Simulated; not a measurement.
# The valence band of LaAuSb as photoemission sees it, part 2 of 3

What would valence photoemission of LaAuSb look like, and what sets its shape?

DFT, PBE, plane-wave PAW, default files, scalar-relativistic (the session's first sound run).

So far. Step 2 (Self-consistent run, DOS and bands): At this lattice the functional leaves a pressure of 3.2 GPa, which widens the bands against the functional's own equilibrium. At the Fermi level the DOS is 0.18 states/eV a cell, a small value.

## Step 3: With spin–orbit coupling

This step: DFT, PBE, plane-wave PAW, default files, with spin-orbit coupling.

Spin–orbit coupling splits and shifts levels of heavy atoms, so the bands are solved again with spinors.

input.yaml

```yaml
crystal:
  lattice:
    - [4.63839, 0.0, 0.0]
    - [-2.319195, 4.0169635727, 0.0]
    - [0.0, 0.0, 16.83143]
  atoms:
    - { symbol: Au, position: [0.6666666667, 0.3333333333, 0.34258] }
    - { symbol: Au, position: [0.3333333333, 0.6666666667, 0.84258] }
    - { symbol: Au, position: [0.6666666667, 0.3333333333, 0.15742] }
    - { symbol: Au, position: [0.3333333333, 0.6666666667, 0.65742] }
    - { symbol: La, position: [0.0, 0.0, 0.75] }
    - { symbol: La, position: [0.0, 0.0, 0.25] }
    - { symbol: La, position: [0.0, 0.0, 0.5] }
    - { symbol: La, position: [0.0, 0.0, 0.0] }
    - { symbol: Sb, position: [0.6666666667, 0.3333333333, 0.8872] }
    - { symbol: Sb, position: [0.3333333333, 0.6666666667, 0.3872] }
    - { symbol: Sb, position: [0.6666666667, 0.3333333333, 0.6128] }
    - { symbol: Sb, position: [0.3333333333, 0.6666666667, 0.1128] }
kpoints:
  mp_grid: { grid: [12, 12, 2] }
  band_path:
    path:
      - [[0.0, 0.0, 0.0], [0.5, 0.0, 0.0], [0.333333, 0.333333, 0.0], [0.0, 0.0, 0.0], [0.0, 0.0, 0.5], [0.5, 0.0, 0.5], [0.333333, 0.333333, 0.5], [0.0, 0.0, 0.5]]
      - [[0.5, 0.0, 0.5], [0.5, 0.0, 0.0]]
      - [[0.333333, 0.333333, 0.5], [0.333333, 0.333333, 0.0]]
    npoints: 10
scf:
  occupations: { method: fermi_dirac, width: 0.05 }
  n_extra_bands: 56
hamiltonian:
  xc: pbe
  pseudopotentials: { kind: paw_fr }
output:
  forces: true
  stress: true
  dos:
    projected: true
    de: 0.05
    e_range: [-30, 12]
    nscf_kmesh: { grid: [12, 12, 4] }
    method: { smearing: { sigma: 0.08, scheme: gaussian } }
  fatbands: true
magnetization:
  noncollinear: true
  spin_orbit: true
```

Launch:

```console
$ dft run input.yaml --threads 4 --pin off --max-ram 8192MiB --backend cpu --events-out ev --progress --plain --runs-dir out
```

Numbers of over 12 decimals in the logs are rounded to 6 here.

Output:

```text
La: projections on atomic orbitals take those of the free atom [Kr 4d10] 4f0 5s2 5p6 5d1 6s2, of charge +0.00 (hamiltonian.pseudopotentials.projection_atoms); the dataset's partial waves leave at most 8.5e-6 of an orbital's norm unspanned inside its sphere
scf.n_extra_bands = 56 over 180 filled bands (N_el = 180.0): the run solves 236 bands
Engine: dft, aarch64-unknown-linux-gnu
Pseudopotentials: kind: paw_fr
Pseudopotential: Au, paw_fr, valence charge 19, recommended cutoff 420 eV (normal), Au.paw#standard-fr
Pseudopotential: La, paw_fr, valence charge 11, recommended cutoff 420 eV (normal), La.paw#standard-fr
Pseudopotential: Sb, paw_fr, valence charge 15, recommended cutoff 420 eV (normal), Sb.paw#standard-fr
Functional definition: PBE
  parameter kappa = 0.804
  parameter beta = 0.066725
  exchange = pbe_x(kappa = kappa, mu = beta*pi^2/3)
  correlation = pbe_c(beta = beta)
non-collinear run that drives no moment, with spin-orbit: no starting moment large enough to seed its density (crystal.atoms[].spin), no starting occupations that ask for one, no magnetisation constraint and no magnetic field, so the semilocal B_xc is pinned to zero
Crystal: 12 atoms, lattice volume = 313.607 Å³
Basis set: ecut = 420 eV, 6147 PW (Γ), exchange–correlation on 64×64×240 points (8 copies of the dense FFT grid, shifted against one another)
Bands: 236, of which v1, the nominal top of the filled ones, is band 180 counted from 1 (179 counted from 0)
Symmetry: 24 space group operations + 24 with time reversal
Magnetic group: BNS 194.264 (UNI 1494), of the structure as read, at distance tolerance 6.8e-5 Å
k-points: 38 of 288
Projection manifold: j_resolved (fully-relativistic pseudo-atomic orbitals)
Non-local potential: Au, projectors of the file, l = 0: 3, l = 1: 4, l = 2: 4, l = 3: 2
Non-local potential: La, projectors of the file, l = 0: 3, l = 1: 4, l = 2: 4, l = 3: 6
Non-local potential: Sb, projectors of the file, l = 0: 2, l = 1: 4, l = 2: 4, l = 3: 4
PAW form: soft (Blöchl's): semilocal exchange-correlation on the pseudo side does not see the compensation charge
PAW one-centre angular grid: Au, 590 points (default); XC on 64 Gauss nodes
PAW one-centre angular grid: La, 590 points (default); XC on 64 Gauss nodes
PAW one-centre angular grid: Sb, 590 points (default); XC on 96 Gauss nodes
Initial density: superposition of atomic densities (chi_scale 0.1, normalization cell, long waves kept (reshape's long-wave potential 0.15 eV rms))
Initial wavefunctions: pseudopotential atomic-orbital guess
Functional: x = pbe(κ = 0.804, μ = 0.219515), c = pbe(β = 0.066725)
SCF iter   1: F=—  HF=-103816.770780 eV  |F-HF|=—  |Δ(HF+E_count)|=         —  Δρ=8.18e-1  dr2=4.80e3  dr2_m=0.00e0 (ungated)  ethr=3.10e-3  |M|=0.00e0 ∫|m|=0.00e0 μB  |m|>n=0.0e0 m-floor=0.0e0 τ_xc=0.0e0  β_m=0.30  ⟨swp⟩=6.2  Hψ=20308  notcnv=0
[...]
SCF iter   2: F=—  HF=-103792.086191 eV  |F-HF|=—  |Δ(HF+E_count)|=    2.47e1  Δρ=1.88e-1  dr2=1.30e2  dr2_m=0.00e0 (ungated)  ethr=3.10e-3  |M|=0.00e0 ∫|m|=0.00e0 μB  |m|>n=0.0e0 m-floor=0.0e0 τ_xc=0.0e0  β_m=0.27  ⟨swp⟩=12.1  Hψ=20955  notcnv=0  defer=686
SCF iter   3: F=—  HF=-103770.470637 eV  |F-HF|=—  |Δ(HF+E_count)|=    2.16e1  Δρ=1.47e-1  dr2=8.23e1  dr2_m=0.00e0 (ungated)  ethr=3.10e-3  |M|=0.00e0 ∫|m|=0.00e0 μB  |m|>n=0.0e0 m-floor=0.0e0 τ_xc=0.0e0  β_m=0.64  ⟨swp⟩=5.1  Hψ=9281  notcnv=0  defer=672
SCF iter   4: F=—  HF=-103730.616680 eV  |F-HF|=—  |Δ(HF+E_count)|=    3.99e1  Δρ=3.48e-2  dr2=5.78e0  dr2_m=0.00e0 (ungated)  ethr=3.10e-3  |M|=0.00e0 ∫|m|=0.00e0 μB  |m|>n=0.0e0 m-floor=0.0e0 τ_xc=0.0e0  β_m=0.75  ⟨swp⟩=6.4  Hψ=16437  notcnv=0  defer=604
SCF iter   5: F=—  HF=-103729.181739 eV  |F-HF|=—  |Δ(HF+E_count)|=    1.43e0  Δρ=2.12e-2  dr2=2.57e0  dr2_m=0.00e0 (ungated)  ethr=3.10e-3  |M|=0.00e0 ∫|m|=0.00e0 μB  |m|>n=0.0e0 m-floor=0.0e0 τ_xc=0.0e0  β_m=0.87  ⟨swp⟩=4.4  Hψ=8839  notcnv=0  defer=960
SCF iter   6: F=—  HF=-103728.461715 eV  |F-HF|=—  |Δ(HF+E_count)|=   7.20e-1  Δρ=1.02e-2  dr2=6.71e-1  dr2_m=0.00e0 (ungated)  ethr=1.43e-3  |M|=0.00e0 ∫|m|=0.00e0 μB  |m|>n=0.0e0 m-floor=0.0e0 τ_xc=0.0e0  β_m=0.94  ⟨swp⟩=5.8  Hψ=9538  notcnv=0  defer=1354
SCF iter   7: F=—  HF=-103728.278092 eV  |F-HF|=—  |Δ(HF+E_count)|=   1.84e-1  Δρ=3.22e-3  dr2=5.94e-2  dr2_m=0.00e0 (ungated)  ethr=3.73e-4  |M|=0.00e0 ∫|m|=0.00e0 μB  |m|>n=0.0e0 m-floor=0.0e0 τ_xc=0.0e0  β_m=0.97  ⟨swp⟩=7.3  Hψ=11138  notcnv=0  defer=1292
SCF iter   8: F=—  HF=-103728.261310 eV  |F-HF|=—  |Δ(HF+E_count)|=   1.68e-2  Δρ=6.13e-4  dr2=2.85e-3  dr2_m=0.00e0 (ungated)  ethr=3.30e-5  |M|=0.00e0 ∫|m|=0.00e0 μB  |m|>n=0.0e0 m-floor=0.0e0 τ_xc=0.0e0  β_m=0.97  ⟨swp⟩=7.4  Hψ=9267  notcnv=0  defer=1186
SCF iter   9: F=—  HF=-103728.260724 eV  |F-HF|=—  |Δ(HF+E_count)|=   5.86e-4  Δρ=1.92e-4  dr2=2.26e-4  dr2_m=0.00e0 (ungated)  ethr=1.58e-6  |M|=0.00e0 ∫|m|=0.00e0 μB  |m|>n=0.0e0 m-floor=0.0e0 τ_xc=0.0e0  β_m=0.89  ⟨swp⟩=6.4  Hψ=10123  notcnv=0  defer=804
SCF iter  10: F=—  HF=-103728.260699 eV  |F-HF|=—  |Δ(HF+E_count)|=   2.47e-5  Δρ=7.60e-5  dr2=3.41e-5  dr2_m=0.00e0 (ungated)  ethr=1.26e-7  |M|=0.00e0 ∫|m|=0.00e0 μB  |m|>n=0.0e0 m-floor=0.0e0 τ_xc=0.0e0  β_m=0.94  ⟨swp⟩=2.6  Hψ=7905  notcnv=0  defer=752
SCF iter  11: F=—  HF=-103728.260921 eV  |F-HF|=—  |Δ(HF+E_count)|=   2.22e-4  Δρ=4.74e-5  dr2=1.91e-5  dr2_m=0.00e0 (ungated)  ethr=1.89e-8  |M|=0.00e0 ∫|m|=0.00e0 μB  |m|>n=0.0e0 m-floor=0.0e0 τ_xc=0.0e0  β_m=0.90  ⟨swp⟩=2.1  Hψ=7526  notcnv=0  defer=748
SCF iter  12: F=—  HF=-103728.260919 eV  |F-HF|=—  |Δ(HF+E_count)|=   2.45e-6  Δρ=2.47e-5  dr2=5.20e-6  dr2_m=0.00e0 (ungated)  ethr=1.06e-8  |M|=0.00e0 ∫|m|=0.00e0 μB  |m|>n=0.0e0 m-floor=0.0e0 τ_xc=0.0e0  β_m=0.81  ⟨swp⟩=1.9  Hψ=4233  notcnv=0  defer=748
SCF iter  13: F=—  HF=-103728.260918 eV  |F-HF|=—  |Δ(HF+E_count)|=   7.74e-7  Δρ=7.28e-6  dr2=4.15e-7  dr2_m=0.00e0 (ungated)  ethr=2.89e-9  |M|=0.00e0 ∫|m|=0.00e0 μB  |m|>n=0.0e0 m-floor=0.0e0 τ_xc=0.0e0  β_m=0.80  ⟨swp⟩=2.3  Hψ=6365  notcnv=0  defer=748
SCF iter  14: F=-103728.260918 eV  HF=-103728.260918 eV  |F-HF|=2.40e-8  |Δ(HF+E_count)|=   8.22e-8  Δρ=1.85e-6  dr2=2.67e-8  dr2_m=0.00e0 (ungated)  ethr=5.56e-11  |M|=0.00e0 ∫|m|=0.00e0 μB  |m|>n=0.0e0 m-floor=0.0e0 τ_xc=0.0e0  ⟨swp⟩=15.3  Hψ=26874  notcnv=0
SCF 1 converged in 14 iterations: F = -103728.260918 eV  dr2 = 2.67e-8
[...]
NSCF: frozen V_eff on 93 k-points
```

Elapsed: 30 min, on 4 threads of Arm Neoverse N1, shared host; peak memory 6 GiB.

The run was cut off at the time limit after its SCF cycle had converged; no result of it is taken.

## Step 4: With a Hubbard U

This step: DFT, PBE+U, plane-wave PAW, default files, scalar-relativistic.

Semilocal functionals spread d and f electrons too much; a Hubbard U localises them.

input.yaml, as its differences from that of step 3:

```diff
@@ -28,6 +28,7 @@
   occupations: { method: fermi_dirac, width: 0.05 }
-  n_extra_bands: 56
+  n_extra_bands: 28
 hamiltonian:
   xc: pbe
-  pseudopotentials: { kind: paw_fr }
+  pseudopotentials: { kind: paw }
+  hubbard: [{ species: La, l: f, u_eff: 6 }]
 output:
@@ -40,6 +41,2 @@
     nscf_kmesh: { grid: [12, 12, 4] }
-    method: { smearing: { sigma: 0.08, scheme: gaussian } }
   fatbands: true
-magnetization:
-  noncollinear: true
-  spin_orbit: true
```

Output:

```text
Au: projections on atomic orbitals take those of the free atom [Kr 4d10 4f14] 5s2 5p6 5d10 6s1, of charge +0.00 (hamiltonian.pseudopotentials.projection_atoms); the dataset's partial waves leave at most 9.9e-5 of an orbital's norm unspanned inside its sphere
[...]
Sb: projections on atomic orbitals take those of the free atom [Kr] 4d10 5s2 5p3, of charge +0.00 (hamiltonian.pseudopotentials.projection_atoms); the dataset's partial waves leave at most 3.6e-6 of an orbital's norm unspanned inside its sphere
[...]
Crystal: 12 atoms, lattice volume = 313.607 Å³
Basis set: ecut = 420 eV, 6147 PW (Γ), exchange–correlation on 64×64×240 points (8 copies of the dense FFT grid, shifted against one another)
Bands: 118, of which v1, the nominal top of the filled ones, is band 90 counted from 1 (89 counted from 0)
Symmetry: 24 space group operations
[...]
k-points: 38 of 288
[...]
SCF iter   1: F=—  HF=-103589.264751 eV  |F-HF|=—  |Δ(HF+E_count)|=         —  Δρ=2.43e-1  dr2=4.68e2  ethr=3.10e-3  ⟨swp⟩=7.4  Hψ=17443  notcnv=0  defer=4
[...]
SCF iter  11: F=-103545.890216 eV  HF=-103545.890216 eV  |F-HF|=5.11e-9  |Δ(HF+E_count)|=   6.17e-9  Δρ=1.52e-6  dr2=1.71e-8  ethr=5.56e-11  ⟨swp⟩=17.4  Hψ=30185  notcnv=0
SCF 1 converged in 11 iterations: F = -103545.890216 eV  dr2 = 1.71e-8
[...]
NSCF: frozen V_eff on 93 k-points
[...]
SCF converged after 11 iterations
Free energy (F): -103545.890216 eV
[...]
Internal energy: -103545.884043 eV  (E = F + TS)
E sigma→0 (E₀):  -103545.887130 eV
Entropy (-TS):   -0.006173 eV (-0.514 meV/atom)
Fermi energy:    14.061509 eV
[...]
--- Forces (eV/Å), atoms counted from 1 ---
  atom   1  Au    -0.00000000    -0.00000000     0.03878741
  atom   2  Au    -0.00000000     0.00000000     0.03878741
  atom   3  Au    -0.00000000    -0.00000000    -0.03878741
  atom   4  Au     0.00000000     0.00000000    -0.03878741
  atom   5  La     0.00000000     0.00000000     0.00000000
  atom   6  La     0.00000000    -0.00000000     0.00000000
  atom   7  La     0.00000000     0.00000000     0.00000000
  atom   8  La    -0.00000000    -0.00000000     0.00000000
  atom   9  Sb     0.00000000     0.00000000     0.11528042
  atom  10  Sb    -0.00000000    -0.00000000     0.11528042
  atom  11  Sb    -0.00000000     0.00000000    -0.11528042
  atom  12  Sb     0.00000000    -0.00000000    -0.11528042
  max |Σ_I F_I| component: 5.55e-17 eV/Å
--- Stress (GPa, compression-positive) ---
        4.641328      -0.000000       0.000000
       -0.000000       4.641328       0.000000
        0.000000       0.000000       3.404865
  P = ⅓ Tr σ = 4.2292 GPa (42.292 kbar)
--- Band table (eV; the first three rows and the last of 38) ---
  k-point 0: bands = [... 86 lower, 13.3781, 13.8868, 13.9049, 14.1782, 14.1782, 14.4608, 14.4608, 14.5801, ... 24 higher]
  k-point 1: bands = [... 86 lower, 13.6385, 13.6385, 13.6385, 13.6385, 14.3091, 14.3091, 14.7586, 14.7586, ... 24 higher]
  k-point 2: bands = [... 86 lower, 13.4131, 13.4545, 13.6972, 13.9806, 14.3168, 14.5376, 14.6084, 14.6548, ... 24 higher]
  k-point 37: bands = [... 86 lower, 12.0429, 12.0429, 13.0634, 13.0634, 15.0224, 15.0224, 15.3988, 15.3988, ... 24 higher]
Occupation matrices written to <dir>
```

Run time: 5.4 min. Hardware: 4 threads; peak memory 3.9 GiB.

Numbers from this step:

```yaml
free_energy: -103545.8902 eV
energy_at_zero_smearing: -103545.8871 eV
smearing_term_ts: 0.006173 eV
fermi_energy: 14.06 eV
pressure: 4.229 GPa
share_of_occupied_states_in_no_projected_shell: 0.0057 of the occupied states in the window
dos_at_the_fermi_level: 0.3127 states/eV/cell
```

The electronic bands at the labelled points (eV, zero at the Fermi level; # counts the bands kept):

```tsv
point	#35	#36	#37	#38	#39	#40	#41	#42
Γ	-0.69	-0.18	-0.16	0.11	0.11	0.39	0.39	0.51
halfway	-1.46	-1.34	-0.90	-0.47	0.47	0.69	0.79	1.27
M	-1.61	-1.54	-1.37	-0.41	0.02	0.62	0.92	1.58
halfway	-1.91	-1.68	-1.17	-0.70	0.58	0.76	1.13	1.65
K	-1.96	-1.89	-1.02	-1.02	1.00	1.00	1.17	1.60
halfway	-1.44	-1.34	-0.88	-0.60	0.41	0.43	1.08	1.33
Γ	-0.69	-0.18	-0.16	0.11	0.11	0.39	0.39	0.51
halfway	-0.62	-0.27	-0.12	-0.12	-0.06	0.51	0.56	0.56
A	-0.43	-0.43	-0.43	-0.43	0.24	0.24	0.69	0.69
halfway	-1.48	-1.48	-0.57	-0.57	0.34	0.34	1.18	1.18
L	-1.79	-1.79	-0.90	-0.90	0.25	0.25	1.46	1.46
halfway	-1.82	-1.82	-0.90	-0.90	0.60	0.60	1.33	1.33
H	-2.02	-2.02	-1.00	-1.00	0.95	0.95	1.33	1.33
halfway	-1.36	-1.36	-0.68	-0.68	0.68	0.68	0.77	0.77
A	-0.43	-0.43	-0.43	-0.43	0.24	0.24	0.69	0.69
jump to L	-1.79	-1.79	-0.90	-0.90	0.25	0.25	1.46	1.46
halfway	-1.73	-1.61	-1.20	-0.58	0.08	0.48	1.10	1.80
M	-1.61	-1.54	-1.37	-0.41	0.02	0.62	0.92	1.58
jump to H	-2.02	-2.02	-1.00	-1.00	0.95	0.95	1.33	1.33
halfway	-1.98	-1.96	-1.01	-1.01	0.98	0.98	1.21	1.50
K	-1.96	-1.89	-1.02	-1.02	1.00	1.00	1.17	1.60
```

Of the projections kept (Au s, Au d, La s, La d, La f, Sb s, Sb p, not projected), the largest for each band there; the rest of the weight can lie on other orbitals:

```tsv
point	#35	#36	#37	#38	#39	#40	#41	#42
Γ	La d 0.84	Sb s 0.32	La d 0.43	Sb p 0.72	Sb p 0.72	La d 0.88	La d 0.88	Sb s 0.33
M	Sb p 0.63	Sb p 0.79	La d 0.46	La d 0.47	La d 0.64	La d 0.82	Au s 0.21	La d 0.29
K	Sb p 0.53	Sb p 0.75	La d 0.55	La d 0.55	La d 0.73	La d 0.73	La d 0.79	La d 0.82
Γ	La d 0.84	Sb s 0.32	La d 0.43	Sb p 0.72	Sb p 0.72	La d 0.88	La d 0.88	Sb s 0.33
A	Sb p 0.47	Sb p 0.47	Sb p 0.47	Sb p 0.47	Au s 0.32	Au s 0.32	La d 0.79	La d 0.79
L	Sb p 0.69	Sb p 0.69	La d 0.45	La d 0.45	La d 0.69	La d 0.69	Sb p 0.29	Sb p 0.29
```

The two runs compared:

```tsv
quantity	this run	base run	difference
DOS at the Fermi level (states/eV/cell)	0.3127	0.1846	0.128
```

Of the bands kept, 2 cross the Fermi level on this path.

## Step 5: With LDA

This step: DFT, LDA, plane-wave PAW, default files, scalar-relativistic.

The run is repeated with LDA on the same cell, to see how much the levels hang on the functional.

input.yaml, as its differences from that of step 4:

```diff
@@ -30,5 +30,4 @@
 hamiltonian:
-  xc: pbe
+  xc: lda
   pseudopotentials: { kind: paw }
-  hubbard: [{ species: La, l: f, u_eff: 6 }]
 output:
```

Output:

```text
[...]
Crystal: 12 atoms, lattice volume = 313.607 Å³
Basis set: ecut = 420 eV, 6147 PW (Γ)
Bands: 118, of which v1, the nominal top of the filled ones, is band 90 counted from 1 (89 counted from 0)
Symmetry: 24 space group operations
[...]
k-points: 38 of 288
[...]
SCF iter   1: F=—  HF=-101119.669940 eV  |F-HF|=—  |Δ(HF+E_count)|=         —  Δρ=5.69e-3  dr2=4.87e-2  ethr=1.77e-3  ⟨swp⟩=6.7  Hψ=16835  notcnv=0
[...]
SCF iter   7: F=-101119.657292 eV  HF=-101119.657293 eV  |F-HF|=3.02e-8  |Δ(HF+E_count)|=   1.72e-7  Δρ=4.56e-6  dr2=7.71e-8  ethr=5.56e-11  ⟨swp⟩=10.2  Hψ=23700  notcnv=0
SCF 1 converged in 7 iterations: F = -101119.657292 eV  dr2 = 7.71e-8
[...]
SCF converged after 7 iterations
Free energy (F): -101119.657292 eV
[...]
Internal energy: -101119.651618 eV  (E = F + TS)
E sigma→0 (E₀):  -101119.654455 eV
Entropy (-TS):   -0.005674 eV (-0.473 meV/atom)
Fermi energy:    13.596237 eV
[...]
--- Forces (eV/Å), atoms counted from 1 ---
  atom   1  Au     0.00000000    -0.00000000    -0.22169072
  atom   2  Au     0.00000000     0.00000000    -0.22169072
  atom   3  Au     0.00000000    -0.00000000     0.22169072
  atom   4  Au     0.00000000     0.00000000     0.22169072
  atom   5  La     0.00000000     0.00000000     0.00000000
  atom   6  La    -0.00000000    -0.00000000     0.00000000
  atom   7  La    -0.00000000    -0.00000000    -0.00000000
  atom   8  La     0.00000000     0.00000000     0.00000000
  atom   9  Sb     0.00000000     0.00000000     0.10309290
  atom  10  Sb    -0.00000000    -0.00000000     0.10309290
  atom  11  Sb    -0.00000000     0.00000000    -0.10309290
  atom  12  Sb    -0.00000000    -0.00000000    -0.10309290
  max |Σ_I F_I| component: 2.78e-17 eV/Å
--- Stress (GPa, compression-positive) ---
       -2.861722       0.000000       0.000000
        0.000000      -2.861722       0.000000
        0.000000       0.000000      -2.685522
  P = ⅓ Tr σ = -2.8030 GPa (-28.030 kbar)
--- Band table (eV; the first three rows and the last of 38) ---
  k-point 0: bands = [... 86 lower, 13.0310, 13.3495, 13.3535, 13.4075, 13.4075, 14.1152, 14.1617, 14.1617, ... 24 higher]
  k-point 1: bands = [... 86 lower, 13.1065, 13.1065, 13.1702, 13.1702, 13.6793, 13.6793, 14.3473, 14.3473, ... 24 higher]
  k-point 2: bands = [... 86 lower, 12.8724, 13.1187, 13.1772, 13.4876, 13.7546, 13.9540, 14.1146, 14.3145, ... 24 higher]
  k-point 37: bands = [... 86 lower, 11.7078, 11.7078, 12.7232, 12.7232, 14.6114, 14.6114, 14.6171, 14.6171, ... 24 higher]
```

It took 4.4 min on 4 threads; peak memory 2.1 GiB; 16 min of CPU time.

Numbers from this step:

```yaml
free_energy: -101119.6573 eV
energy_at_zero_smearing: -101119.6545 eV
smearing_term_ts: 0.005674 eV
fermi_energy: 13.60 eV
pressure: -2.803 GPa
dos_at_the_fermi_level: 0.1772 states/eV/cell
```

Electronic bands along the path, in eV, zero at the Fermi level; # counts the bands kept:

```tsv
point	#35	#36	#37	#38	#39	#40	#41	#42
Γ	-0.57	-0.25	-0.25	-0.19	-0.19	0.52	0.56	0.56
halfway	-1.39	-1.29	-0.77	-0.35	0.44	0.66	0.72	0.84
M	-1.52	-1.51	-1.24	-0.32	0.17	0.75	0.80	0.96
halfway	-1.78	-1.58	-1.04	-0.58	0.61	0.89	1.03	1.06
K	-1.83	-1.75	-0.89	-0.89	0.95	1.05	1.05	1.08
halfway	-1.34	-1.28	-0.78	-0.47	0.47	0.48	0.96	1.01
Γ	-0.57	-0.25	-0.25	-0.19	-0.19	0.52	0.56	0.56
halfway	-0.53	-0.31	-0.29	-0.29	-0.15	0.36	0.63	0.63
A	-0.49	-0.49	-0.43	-0.43	0.08	0.08	0.75	0.75
halfway	-1.42	-1.42	-0.45	-0.45	0.35	0.35	0.95	0.95
L	-1.73	-1.73	-0.80	-0.80	0.38	0.38	1.11	1.11
halfway	-1.71	-1.71	-0.78	-0.78	0.68	0.68	1.03	1.03
H	-1.89	-1.89	-0.88	-0.88	1.01	1.01	1.02	1.02
halfway	-1.29	-1.29	-0.56	-0.56	0.65	0.65	0.73	0.73
A	-0.49	-0.49	-0.43	-0.43	0.08	0.08	0.75	0.75
jump to L	-1.73	-1.73	-0.80	-0.80	0.38	0.38	1.11	1.11
halfway	-1.62	-1.57	-1.09	-0.49	0.23	0.61	0.90	1.09
M	-1.52	-1.51	-1.24	-0.32	0.17	0.75	0.80	0.96
jump to H	-1.89	-1.89	-0.88	-0.88	1.01	1.01	1.02	1.02
halfway	-1.85	-1.83	-0.89	-0.89	0.97	1.03	1.03	1.06
K	-1.83	-1.75	-0.89	-0.89	0.95	1.05	1.05	1.08
```

Of the projections kept (Au s, Au d, La s, La d, La f, Sb s, Sb p, not projected), the largest for each band there; the rest of the weight can lie on other orbitals:

```tsv
point	#35	#36	#37	#38	#39	#40	#41	#42
Γ	La d 0.61	La d 0.30	La d 0.37	Sb p 0.54	Sb p 0.54	Sb s 0.32	La d 0.83	La d 0.83
M	Sb p 0.63	Sb p 0.74	La d 0.45	La d 0.44	La d 0.63	La f 0.23	La d 0.78	La f 0.64
K	Sb p 0.54	Sb p 0.75	La d 0.53	La d 0.53	La f 0.57	La d 0.40	La d 0.40	La f 0.76
Γ	La d 0.61	La d 0.30	La d 0.37	Sb p 0.54	Sb p 0.54	Sb s 0.32	La d 0.83	La d 0.83
A	Sb p 0.46	Sb p 0.46	La d 0.54	La d 0.54	Au s 0.22	Au s 0.22	La d 0.72	La d 0.72
L	Sb p 0.67	Sb p 0.67	La d 0.44	La d 0.44	La d 0.64	La d 0.64	La f 0.60	La f 0.60
```

Side by side:

```tsv
quantity	this run	base run	difference
DOS at the Fermi level (states/eV/cell)	0.1772	0.1846	-0.00740
```

Of the bands kept, 2 cross the Fermi level on this path.

(Part 2 of 3 ends here.)

[Logs are printed without paths, hosts, clocks, repeated set-up lines and the standing remarks that a program may print on its own settings, such as how far it seeks lower states.]

[Hosts, paths, dates, database ids (printed as entryN), source tags and the programs' standing remarks are cut or masked in the printed files.]

[Maps of the electrostatic potential energy from the program leave out the sawtooth potential of an applied field or a dipole correction, so their vacuum need not be flat; work functions include it.]

[Peak lists hold at most the 14 tallest peaks of each spectrum; further lines can be left out.]
